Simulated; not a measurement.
# Al_B (+1) in a 54-atom cell of BP (F-43m)

One charge state (+1) of a substitutional impurity in BP (F-43m), run in a cell of 54 host atoms with 1 B taken out and 1 Al put in.

Main program and level: unnamed code; plane-wave PAW DFT, r2SCAN; relaxation and single points of a defect supercell at fixed charge in a uniform background.

## 1. Set-up

The cell holds 54 atoms: 26 B, 27 P and 1 Al. Its edges and angles: a = 9.623 Å, b = 9.623 Å, c = 9.623 Å, α = 60.0°, β = 60.0°, γ = 60.0°. It derives from BP (space group F-43m). Nearest the centre at fractional (0.667, 0.333, 0.667): Al47 at 0.00 Å, P22 at 1.96 Å, P40 at 1.96 Å, P24 at 1.96 Å, P28 at 1.96 Å, B41 at 3.21 Å, B35 at 3.21 Å, B29 at 3.21 Å. The cell carries charge +1.

Known beforehand: the electronic dielectric constant, 9.31, and the static one, 9.42, computed on the host (DFPT, PBEsol, on the r2SCAN cell), and a cell off the functional's own equilibrium shifts the ionic part.

The cell's shortest repeat is 9.6 Å.

Spin is on, and the cell's moment is fixed at 1 μB.

## 2. Relaxation, r2SCAN

Each atom starts 0.05 Å or so off its site in a random direction: a symmetric start keeps its symmetry, and would miss off-centre moves and Jahn–Teller distortions. Forces are taken on a 2×2×2 shifted mesh. The cell holds 1 electron fewer than the neutral one, with a uniform background that keeps it neutral on the whole. The electron count is odd, so at least one spin is unpaired; this run locks the moment at 1 μB.

qp1_M1.relax/input.yaml

```yaml
crystal:
  lattice:
    - [0.0, 6.80455623, 6.80455623]
    - [6.80455623, 0.0, 6.80455623]
    - [6.80455623, 6.80455623, 0.0]
  atoms:
    - { symbol: B, position: [0.0, 0.0, 0.0] }
    - { symbol: P, position: [0.25, 0.25, 0.25] }
    - { symbol: B, position: [0.0, 0.0, 0.33333333] }
    - { symbol: P, position: [0.25, 0.25, 0.58333333] }
    - { symbol: B, position: [0.0, 0.0, 0.66666667] }
    - { symbol: P, position: [0.25, 0.25, 0.91666667] }
    - { symbol: B, position: [0.0, 0.33333333, 0.0] }
    - { symbol: P, position: [0.25, 0.58333333, 0.25] }
    - { symbol: B, position: [0.0, 0.33333333, 0.33333333] }
    - { symbol: P, position: [0.25, 0.58333333, 0.58333333] }
    - { symbol: B, position: [0.0, 0.33333333, 0.66666667] }
    - { symbol: P, position: [0.25, 0.58333333, 0.91666667] }
    - { symbol: B, position: [0.0, 0.66666667, 0.0] }
    - { symbol: P, position: [0.25, 0.91666667, 0.25] }
    - { symbol: B, position: [0.0, 0.66666667, 0.33333333] }
    - { symbol: P, position: [0.25, 0.91666667, 0.58333333] }
    - { symbol: B, position: [0.0, 0.66666667, 0.66666667] }
    - { symbol: P, position: [0.25, 0.91666667, 0.91666667] }
    - { symbol: B, position: [0.33333333, 0.0, 0.0] }
    - { symbol: P, position: [0.58333333, 0.25, 0.25] }
    - { symbol: B, position: [0.33333333, 0.0, 0.33333333] }
    - { symbol: P, position: [0.58333333, 0.25, 0.58333333] }
    - { symbol: B, position: [0.33333333, 0.0, 0.66666667] }
    - { symbol: P, position: [0.58333333, 0.25, 0.91666667] }
    - { symbol: B, position: [0.33333333, 0.33333333, 0.0] }
    - { symbol: P, position: [0.58333333, 0.58333333, 0.25] }
    - { symbol: B, position: [0.33333333, 0.33333333, 0.33333333] }
    - { symbol: P, position: [0.58333333, 0.58333333, 0.58333333] }
    - { symbol: B, position: [0.33333333, 0.33333333, 0.66666667] }
    - { symbol: P, position: [0.58333333, 0.58333333, 0.91666667] }
    - { symbol: B, position: [0.33333333, 0.66666667, 0.0] }
    - { symbol: P, position: [0.58333333, 0.91666667, 0.25] }
    - { symbol: B, position: [0.33333333, 0.66666667, 0.33333333] }
    - { symbol: P, position: [0.58333333, 0.91666667, 0.58333333] }
    - { symbol: B, position: [0.33333333, 0.66666667, 0.66666667] }
    - { symbol: P, position: [0.58333333, 0.91666667, 0.91666667] }
    - { symbol: B, position: [0.66666667, 0.0, 0.0] }
    - { symbol: P, position: [0.91666667, 0.25, 0.25] }
    - { symbol: B, position: [0.66666667, 0.0, 0.33333333] }
    - { symbol: P, position: [0.91666667, 0.25, 0.58333333] }
    - { symbol: B, position: [0.66666667, 0.0, 0.66666667] }
    - { symbol: P, position: [0.91666667, 0.25, 0.91666667] }
    - { symbol: B, position: [0.66666667, 0.33333333, 0.0] }
    - { symbol: P, position: [0.91666667, 0.58333333, 0.25] }
    - { symbol: B, position: [0.66666667, 0.33333333, 0.33333333] }
    - { symbol: P, position: [0.91666667, 0.58333333, 0.58333333] }
    - { symbol: Al, position: [0.66666667, 0.33333333, 0.66666667] }
    - { symbol: P, position: [0.91666667, 0.58333333, 0.91666667] }
    - { symbol: B, position: [0.66666667, 0.66666667, 0.0] }
    - { symbol: P, position: [0.91666667, 0.91666667, 0.25] }
    - { symbol: B, position: [0.66666667, 0.66666667, 0.33333333] }
    - { symbol: P, position: [0.91666667, 0.91666667, 0.58333333] }
    - { symbol: B, position: [0.66666667, 0.66666667, 0.66666667] }
    - { symbol: P, position: [0.91666667, 0.91666667, 0.91666667] }
  host:
    repeats: [3, 3, 3]
    atoms:
      - { symbol: B, position: [0.0, 0.0, 0.0] }
      - { symbol: P, position: [0.75, 0.75, 0.75] }
total_charge: 1
basis:
  ecutwfc: 500
  xc_grid: 2
hamiltonian:
  xc: r2scan
  pseudopotentials: { kind: paw, paw: { folder: soft_1 } }
kpoints:
  mp_grid: { grid: [2, 2, 2], shift: [0.5, 0.5, 0.5] }
magnetization:
  spin_polarized: true
  initial_magnetization: 1
  spin_locking: { lock_magnetization: hard }
scf:
  occupations: { method: fixed }
  max_iter: 100
output:
  forces: true
  charged_corrections:
    epsilon: 9.31
    static_epsilon: 9.42
    defect_position: [0.666667, 0.333333, 0.666667]
relax:
  f_tol: 0.02
  max_steps: 80
  random_displacement: { amplitude: 0.05, seed: 569 }
checkpoint:
  write: "../qp1_M1.relax.run"
  compress: false
  write_wavefunctions: true
  write_every: 100000
```

Started as:

```sh
$ dft run input.yaml --threads 4 --pin off --max-ram 7536MiB --backend cpu --events-out ev --progress --plain --runs-dir out
```

Numbers of over 12 decimals in the logs are rounded to 6 here.

The log of the run:

```text
[... repeated set-up lines and file paths are left out, and long positions are rounded to six places ...]
Warning: This run holds its total moment fixed (magnetization.spin_locking.lock_magnetization: hard) and mixes its density by anderson or broyden (scf.mixing.algorithm, typed or taken by auto). [...]
Engine: dft, aarch64-unknown-linux-gnu
Pseudopotentials: kind: paw
Pseudopotential: B, paw, valence charge 3, recommended cutoff 500 eV (meta_gga), soft_1/B.paw
Pseudopotential: P, paw, valence charge 5, recommended cutoff 500 eV (meta_gga), soft_1/P.paw
Pseudopotential: Al, paw, valence charge 3, recommended cutoff 500 eV (meta_gga), soft_1/Al.paw
Functional definition: r2SCAN
  parameter k0 = 0.174
  parameter k1 = 0.065
  parameter a1 = 4.9479
  exchange = r2scan_x(k0 = k0, k1 = k1, a1 = a1)
  correlation = r2scan_c
Crystal: 54 atoms, lattice volume = 630.129 Å³
Basis set: ecut = 500 eV, 16049 PW (Γ), exchange–correlation on 144×144×144 points (8 copies of the dense FFT grid, shifted against one another)
Bands: 162, of which v1, the nominal top of the filled ones, is band 108 counted from 1 (107 counted from 0)
Symmetry: 1 space group operations
k-points: 4 of 8 (time reversal used)
Non-local potential: B, projectors of the file, l = 0: 2, l = 1: 2, l = 2: 1
Non-local potential: P, projectors of the file, l = 0: 2, l = 1: 2, l = 2: 1
Non-local potential: Al, projectors of the file, l = 0: 2, l = 1: 2, l = 2: 1
PAW form: soft (Blöchl's): semilocal exchange-correlation on the pseudo side does not see the compensation charge
PAW frozen core: B, regenerated for the run's functional (the file was generated under x = pbe(κ = 0.804, μ = 0.219515), c = pbe(β = 0.066725))
PAW frozen core: P, regenerated for the run's functional (the file was generated under x = pbe(κ = 0.804, μ = 0.219515), c = pbe(β = 0.066725))
PAW frozen core: Al, regenerated for the run's functional (the file was generated under x = pbe(κ = 0.804, μ = 0.219515), c = pbe(β = 0.066725))
PAW one-centre angular grid: B, 302 points (default); XC on 223 of its mesh's 2233 points in the sphere
PAW one-centre angular grid: P, 302 points (default); XC on 160 Gauss nodes
PAW one-centre angular grid: Al, 302 points (default); XC on 160 Gauss nodes
Initial density: superposition of atomic densities (chi_scale 0.1, normalization cell, long waves kept (reshape's long-wave potential 0.06 eV rms))
Starting moments: Σ|m| = 1 μB on 54 of 54 sites
Initial wavefunctions: pseudopotential atomic-orbital guess
Functional: x = r2scan, c = r2scan; τ floored in thin density (d = 2e-4 eV/Å³)
SCF iter   1: F=—  HF=-25146.701582 eV  |F-HF|=—  |Δ(HF+E_count)|=         —  Δρ=4.27e-2 (↑4.27e-2 ↓4.17e-2)  dr2=4.80e1  dr2_τ=1.35e0  dr2_m=3.48e-3  M=1.000 μB ∫|m|=1.001 μB  β_m=1.20  ethr=3.10e-3  ⟨swp⟩=7.0  Hψ=4736  notcnv=0  defer=404
preconditioner: auto → Resta (q_TF=auto, 2.281 Å⁻¹)  ε∞=4.5  [insulator: Δε(μ)=0.134 eV  Ē_g=11.657 eV  n_scr=136 (ndim 8)  ℏωp=21.7 eV  f_vac=0.000  ε∞_Penn≈4.5]
spin=Collinear: Resta preconditioning applied to the charge; magnetization (m = ρ↑ − ρ↓) channel mixes plain (no charge-response kernel on spin).
SCF iter   2: F=—  HF=-25140.382977 eV  |F-HF|=—  |Δ(HF+E_count)|=    6.32e0  Δρ=2.96e-2 (↑2.96e-2 ↓2.94e-2)  dr2=2.21e1  dr2_τ=4.84e-2  dr2_m=1.17e-4  M=1.000 μB ∫|m|=1.055 μB  β_m=1.20  ethr=3.10e-3  ⟨swp⟩=2.0  Hψ=2014  notcnv=0  defer=407  κ⁻¹=1.0e0(r=1)
SCF iter   3: F=—  HF=-25137.198136 eV  |F-HF|=—  |Δ(HF+E_count)|=    3.18e0  Δρ=1.02e-2 (↑1.01e-2 ↓1.02e-2)  dr2=2.41e0  dr2_τ=9.55e-3  dr2_m=2.40e-4  M=1.000 μB ∫|m|=1.090 μB  β_m=1.20  ethr=3.10e-3  ⟨swp⟩=3.4  Hψ=1851  notcnv=0  defer=413  κ⁻¹=6.2e-2(r=2)
SCF iter   4: F=—  HF=-25137.115190 eV  |F-HF|=—  |Δ(HF+E_count)|=   8.29e-2  Δρ=4.98e-3 (↑4.98e-3 ↓4.96e-3)  dr2=6.62e-1  dr2_τ=1.78e-3  dr2_m=1.83e-5  M=1.000 μB ∫|m|=1.061 μB  β_m=1.20  ethr=1.12e-3  ⟨swp⟩=3.0  Hψ=1571  notcnv=0  defer=419  κ⁻¹=6.9e-3(r=3)
SCF iter   5: F=—  HF=-25137.088240 eV  |F-HF|=—  |Δ(HF+E_count)|=   2.69e-2  Δρ=9.62e-4 (↑9.36e-4 ↓9.62e-4)  dr2=1.47e-2  dr2_τ=4.02e-4  dr2_m=8.34e-5  M=1.000 μB ∫|m|=1.042 μB  β_m=1.20  ethr=3.08e-4  ⟨swp⟩=3.0  Hψ=1792  notcnv=0  defer=420  κ⁻¹=1.5e-4(r=4)
SCF iter   6: F=—  HF=-25137.092969 eV  |F-HF|=—  |Δ(HF+E_count)|=   4.73e-3  Δρ=6.71e-4 (↑6.71e-4 ↓6.64e-4)  dr2=5.54e-3  dr2_τ=1.58e-4  dr2_m=2.84e-6  M=1.000 μB ∫|m|=1.055 μB  β_m=1.20  ethr=6.82e-6  ⟨swp⟩=2.8  Hψ=1349  notcnv=0  defer=420  κ⁻¹=5.6e-5(r=5)
SCF iter   7: F=—  HF=-25137.095897 eV  |F-HF|=—  |Δ(HF+E_count)|=   2.93e-3  Δρ=1.47e-4 (↑1.47e-4 ↓1.33e-4)  dr2=3.99e-4  dr2_τ=4.44e-6  dr2_m=1.25e-5  M=1.000 μB ∫|m|=1.061 μB  β_m=1.20  ethr=2.58e-6  ⟨swp⟩=3.0  Hψ=2172  notcnv=0  defer=420  κ⁻¹=5.4e-6(r=6)
SCF iter   8: F=—  HF=-25137.096021 eV  |F-HF|=—  |Δ(HF+E_count)|=   1.24e-4  Δρ=8.03e-5 (↑7.54e-5 ↓8.03e-5)  dr2=1.18e-4  dr2_τ=7.28e-7  dr2_m=4.17e-7  M=1.000 μB ∫|m|=1.054 μB  β_m=1.20  ethr=1.86e-7  ⟨swp⟩=2.0  Hψ=1555  notcnv=0  defer=420  κ⁻¹=3.4e-6(r=7)
SCF iter   9: F=—  HF=-25137.096061 eV  |F-HF|=—  |Δ(HF+E_count)|=   4.02e-5  Δρ=1.88e-5 (↑1.88e-5 ↓1.75e-5)  dr2=4.84e-6  dr2_τ=2.12e-7  dr2_m=5.01e-7  M=1.000 μB ∫|m|=1.053 μB  β_m=1.20  ethr=4.65e-9  ⟨swp⟩=3.0  Hψ=4466  notcnv=0  κ⁻¹=2.7e-7(r=8)
SCF iter  10: F=-25137.096060 eV  HF=-25137.096061 eV  |F-HF|=1.83e-6  |Δ(HF+E_count)|=   3.50e-7  Δρ=8.62e-6 (↑8.49e-6 ↓8.62e-6)  dr2=1.28e-6  dr2_τ=1.07e-7  dr2_m=1.77e-8  M=1.000 μB ∫|m|=1.054 μB  ethr=2.25e-9  ⟨swp⟩=4.0  Hψ=3305  notcnv=0
SCF 1 converged in 10 iterations: F = -25137.096060 eV  dr2 = 1.28e-6
  greatest PAW one-centre occupation: 0.780 electrons in one spin orbital (limit 2), on the P atom at site 27 (counted from 0), in its partial waves of l = 0
relax step   1: F+E_penalty+E_count = -25137.09605950 eV  Δ(F+E_penalty+E_count) = +0.000e0 eV  max|allowed force component| = 4.966e0 eV/Å  Δτ_max = 0.0000 Å  (10 SCF iters, dr2 threshold 1.00e-5 eV, accepted)
[... the SCF cycles and remarks between the steps are left out from here to the last step ...]
relax step   2: F+E_penalty+E_count = -25140.74813347 eV  Δ(F+E_penalty+E_count) = -3.652e0 eV  max|allowed force component| = 1.129e0 eV/Å  Δτ_max = 0.1964 Å  (8 SCF iters, dr2 threshold 1.00e-4 eV, accepted)
relax step   3: F+E_penalty+E_count = -25141.17603425 eV  Δ(F+E_penalty+E_count) = -4.279e-1 eV  max|allowed force component| = 1.675e-1 eV/Å  Δτ_max = 0.0495 Å  (6 SCF iters, dr2 threshold 7.97e-5 eV, accepted)
[...]
SCF iter   2: F=—  HF=-25141.181522 eV  |F-HF|=—  |Δ(HF+E_count)|=   4.81e-5  Δρ=9.87e-5 (↑6.13e-5 ↓9.87e-5)  dr2=2.05e-4  dr2_τ=2.23e-7  dr2_m=2.42e-6  M=1.000 μB ∫|m|=1.070 μB  β_m=1.20  ethr=1.22e-7  ⟨swp⟩=2.2  Hψ=2043  notcnv=0  defer=386  κ⁻¹=1.0e0(r=1)
SCF iter   3: F=—  HF=-25141.181477 eV  |F-HF|=—  |Δ(HF+E_count)|=   4.47e-5  Δρ=4.85e-5 (↑4.85e-5 ↓2.02e-5)  dr2=2.48e-5  dr2_τ=1.63e-7  dr2_m=1.55e-6  M=1.000 μB ∫|m|=1.070 μB  β_m=1.20  ethr=9.52e-8  ⟨swp⟩=2.2  Hψ=1689  notcnv=0  defer=385  κ⁻¹=1.2e-1(r=2)
SCF iter   4: F=—  HF=-25141.181278 eV  |F-HF|=—  |Δ(HF+E_count)|=   1.99e-4  Δρ=1.69e-5 (↑1.69e-5 ↓1.10e-5)  dr2=4.35e-6  dr2_τ=1.48e-8  dr2_m=3.06e-7  M=1.000 μB ∫|m|=1.070 μB  β_m=1.20  ethr=1.15e-8  ⟨swp⟩=2.1  Hψ=1644  notcnv=0  defer=385  κ⁻¹=1.5e-2(r=3)
SCF iter   5: F=—  HF=-25141.181279 eV  |F-HF|=—  |Δ(HF+E_count)|=   9.22e-7  Δρ=9.39e-6 (↑6.47e-6 ↓9.39e-6)  dr2=1.02e-6  dr2_τ=2.73e-9  dr2_m=4.64e-8  M=1.000 μB ∫|m|=1.070 μB  β_m=1.20  ethr=2.02e-9  ⟨swp⟩=2.9  Hψ=1840  notcnv=0  defer=385  κ⁻¹=3.0e-3(r=4)
SCF iter   6: F=—  HF=-25141.181279 eV  |F-HF|=—  |Δ(HF+E_count)|=   2.04e-7  Δρ=2.29e-6 (↑1.82e-6 ↓2.29e-6)  dr2=6.58e-8  dr2_τ=3.64e-10  dr2_m=2.84e-9  M=1.000 μB ∫|m|=1.070 μB  β_m=1.20  ethr=4.65e-11  ⟨swp⟩=3.0  Hψ=4509  notcnv=0  κ⁻¹=4.2e-4(r=5)
SCF iter   7: F=-25141.181279 eV  HF=-25141.181279 eV  |F-HF|=3.89e-9  |Δ(HF+E_count)|=   3.25e-8  Δρ=1.16e-6 (↑1.16e-6 ↓1.15e-6)  dr2=2.49e-8  dr2_τ=9.03e-11  dr2_m=9.14e-11  M=1.000 μB ∫|m|=1.070 μB  ethr=3.06e-11  ⟨swp⟩=4.0  Hψ=3428  notcnv=0
SCF 11 converged in 7 iterations: F = -25141.181279 eV  dr2 = 2.49e-8
relax step  11: F+E_penalty+E_count = -25141.18127893 eV  Δ(F+E_penalty+E_count) = -1.253e-6 eV  max|allowed force component| = 1.245e-2 eV/Å  Δτ_max = 0.0011 Å  (7 SCF iters, accepted)
NSCF: frozen V_eff on 4 k-points
the band table was solved once a step of the walk had ended and its energy, with any forces and stress, was formed, with the checks that follow a solve (7950 applications of the Hamiltonian). They found nothing against the state; [...]
iter 1 solved again at ethr=1.16e-11 eV; its pass at ethr=3.10e-3 eV (dr2=2.49e-8 eV) is discarded
SCF iter   1: F=—  HF=-25141.181279 eV  |F-HF|=—  |Δ(HF+E_count)|=         —  Δρ=1.16e-6 (↑1.16e-6 ↓1.15e-6)  dr2=2.49e-8  dr2_τ=9.03e-11  dr2_m=9.10e-11  M=1.000 μB ∫|m|=1.070 μB  β_m=1.20  ethr=1.16e-11  ⟨swp⟩=1.0  Hψ=3624  notcnv=0
SCF iter   2: F=-25141.181279 eV  HF=-25141.181279 eV  |F-HF|=3.28e-9  |Δ(HF+E_count)|=   3.04e-9  Δρ=8.69e-7 (↑8.67e-7 ↓8.69e-7)  dr2=1.37e-8  dr2_τ=4.67e-11  dr2_m=3.58e-12  M=1.000 μB ∫|m|=1.070 μB  ethr=1.16e-11  ⟨swp⟩=2.2  Hψ=2190  notcnv=0
SCF 12 converged in 2 iterations: F = -25141.181279 eV  dr2 = 1.37e-8
NSCF: frozen V_eff on 4 k-points
the band table was solved once a step of the walk had ended and its energy, with any forces and stress, was formed, with the checks that follow a solve (4892 applications of the Hamiltonian). They found nothing against the state; [...]
SCF converged after 2 iterations
Stability not checked: this state was not tested for a lower state beside it, because the mixer in use, unlike msr1, does not test its closes by its own steps (another_mixer; see scf.mixing.algorithm and scf.lower_state_search)
Magnetization: 1.0000 μB (108.0000 up, 107.0000 down)
Absolute magnetization: 1.0718 μB (∫|ρ↑−ρ↓|, with the PAW one-centre terms)
Spin contamination: 0.0008 ħ² per cell (⟨S²⟩ above its minimum at these occupations)
Per-site moments (μB) at R_I (Å): [(0.00621154, 0.807411), (0.018035, 0.800276), (0.00627609, 0.807691), [... 51 left out ...]
Free energy (F): -25141.181279 eV
Harris-Foulkes:  -25141.181279 eV  (|F-HF|=3.28e-9)
Internal energy: -25141.181279 eV  (E = F + TS)
E sigma→0 (E₀):  -25141.181279 eV
Fermi energy:    9.296830 (↑ 9.231086, ↓ 9.296830) eV
--- Per-component energies (eV) ---
  E_band       = 530.634693
  E_kinetic    = 3236.307732
  E_local      = -1645.211790  (includes V_loc(G=0)·N_el)
  E_nonlocal   = 1054.221323
  E_hartree    = 479.364863
  E_xc         = -2740.709438
  E_vxc        = -2927.797021  (∫ρ·V_xc dr)
  E_paw        = -17828.491033  (= ΣΔE_a)
  E_vpaw       = -277.930344  (= ΣTr[D̂ρ^β])
  E_aug_tail   = 0.000008  (compensation charges beyond the density's cutoff)
  E_vtau       = 132.315023  (kinetic-family band-sum trace: ∫τ·v_τ [+ j·A + Jᵃ·Aᵃ] dr)
  E_ewald      = -7693.670597
  E_core_change = -2.992347  (= ΣΔE_core)
  E_smearing   = -0.000000  (= −TS)
  E_closure    = 0.000000  (closes the sum)
  E_deformation_potential = 16.426192  (in the stress; not in F)
  Σ components = -25141.181279   (vs F -25141.181279, Δ=0.00e0)
--- Forces (eV/Å), atoms counted from 1 ---
  atom   1  B     -0.00081593     0.00119708     0.00040461
  atom   2  P      0.00189206    -0.00107903    -0.00170153
  [... 19 atoms left out ...]
  atom  22  P      0.00306225    -0.00284948     0.00183635
  [... 1 atom left out ...]
  atom  24  P      0.00200931    -0.00698193     0.00230164
  atom  25  B     -0.00217085     0.00372001    -0.00037517
  [... 2 atoms left out ...]
  atom  28  P      0.00528484    -0.00460143    -0.00024822
  atom  29  B     -0.00566883     0.00176255    -0.00046592
  [... 5 atoms left out ...]
  atom  35  B     -0.00198767     0.00281726     0.00117231
  [... 4 atoms left out ...]
  atom  40  P      0.00853708    -0.00897347    -0.00540812
  atom  41  B     -0.00226921    -0.00151626    -0.00050927
  [... 3 atoms left out ...]
  atom  45  B     -0.00348182     0.00144593    -0.00323935
  [... 1 atom left out ...]
  atom  47  Al    -0.00596015     0.01248077     0.00407957
  [... 7 atoms left out ...]
  max |Σ_I F_I| component: 2.75e-3 eV/Å
--- Charged-cell corrections in eV (Makov–Payne, q = +1.000 e, ε = 9.420) ---
  F (periodic)     = -25141.181279  (uncorrected; the corrections below are reported, never added to it)
  E_corr1          = +0.257494  (monopole, q²α_M/2εL)
  F Makov-Payne    = -25140.923785  (F + E_corr1; no measured alignment; for a localised charge, not one spread in a band: unchecked)
  no potential alignment in this run, which stands beside a crystal: run the host's input off dft write-host-input, and read the two finished runs by dft place-levels (neither reads a slab, a wire or a sheet, whose cell leaves a vacuum)
--- Band table (eV; the first three rows and the last of 8) ---
  k-point 0 ↑: bands = ["-6.8690", "-5.8475", "-5.2417", "-5.2358", [... 154 left out ...] "15.3333", "15.7938", "15.7988", "15.8482"]
  k-point 1 ↑: bands = ["-6.5285", "-6.1799", "-5.8280", "-5.5488", [... 154 left out ...] "15.6179", "15.8249", "15.8309", "15.8809"]
  [... further k-points left out ...]
--- Relaxed structure (11 steps of the walk, 10 accepted, 0 SCFs on fresh bases) ---
  F+E_penalty+E_count = -25141.18127893 eV   max|allowed force component| = 1.245e-2 eV/Å
  atoms:
    - { symbol: B, position: [0.000319, 0.000852, -0.000771] }
    - { symbol: P, position: [0.250621, 0.251165, 0.248888] }
    [... 19 atoms left out ...]
    - { symbol: P, position: [0.574768, 0.241619, 0.573207] }
    [... 1 atom left out ...]
    - { symbol: P, position: [0.574455, 0.241100, 0.945677] }
    - { symbol: B, position: [0.329187, 0.334967, 0.002006] }
    [... 2 atoms left out ...]
    - { symbol: P, position: [0.574475, 0.613929, 0.572759] }
    - { symbol: B, position: [0.329377, 0.334446, 0.665808] }
    [... 5 atoms left out ...]
    - { symbol: B, position: [0.329148, 0.670789, 0.666268] }
    [... 4 atoms left out ...]
    - { symbol: P, position: [0.947686, 0.241000, 0.572631] }
    - { symbol: B, position: [0.666899, -0.003163, 0.665820] }
    [... 3 atoms left out ...]
    - { symbol: B, position: [0.666889, 0.334450, 0.328243] }
    [... 1 atom left out ...]
    - { symbol: Al, position: [0.666903, 0.334475, 0.665828] }
    [... 7 atoms left out ...]
```

It took 8.2 min on 4 threads of Arm Neoverse V2, shared host; peak memory 3.5 GiB; 32 min of CPU time.

Step by step:

```
step  energy less that of the first step (eV)  largest force component (eV/Å)
   1                                   0.0000                          4.9662
   2                                  -3.6521                          1.1292
   3                                  -4.0800                          0.1675
   4                                  -4.0784                          0.1581
   5                                  -4.0849                          0.0406
   6                                  -4.0852                          0.0205
   7                                  -4.0852                          0.0048
   8                                  -4.0852                          0.0012
   9                                  -4.0852                          0.0016
  10                                  -4.0852                          0.0061
  11                                  -4.0852                          0.0124
```

Relaxation step 4 was tried and not accepted.

The atoms that moved most (Å, from the sites as typed, ahead of the random displacement, the mean shift of all atoms taken out):

```
atom      dx      dy      dz  length
 P40  -0.135   0.142   0.140   0.241
 P24   0.136   0.140  -0.130   0.235
 P28   0.136  -0.129   0.138   0.233
 P22  -0.127  -0.124  -0.125   0.217
 B29   0.001  -0.030  -0.029   0.041
 B45  -0.028  -0.030   0.000   0.041
 B41  -0.028  -0.001  -0.029   0.041
 B53   0.028   0.000   0.026   0.039
```

The largest force component ends at 0.0124 eV/Å, within the tolerance of 0.02 eV/Å. The energy fell by 4.09 eV, counted from the randomly displaced start.

Neighbours of Al47 at the end:

```
atom  distance (Å)
 P22         2.181
 P28         2.196
 P24         2.199
 P40         2.206
  B9         3.242
  B5         3.242
 B25         3.242
 B35         3.243
 B11         3.244
 B37         3.244
 B51         3.245
 B43         3.245
 B53         3.245
 B29         3.248
 B45         3.249
 B41         3.249
```

(Continued in part 2 of 2.)

[Logs are printed without paths, hosts, clocks, repeated set-up lines and the standing remarks that a program may print on its own settings, such as how far it seeks lower states.]

[Hosts, paths, dates, database ids (printed as entryN), source tags and the programs' standing remarks are cut or masked in the printed files.]

[A defect's name tells the site on which it was built; relaxed atoms can leave that site.]

[For some hosts the program warned that the k-mesh of the response run may be too coarse for force constants and the static dielectric constant; such warnings are not shown here.]
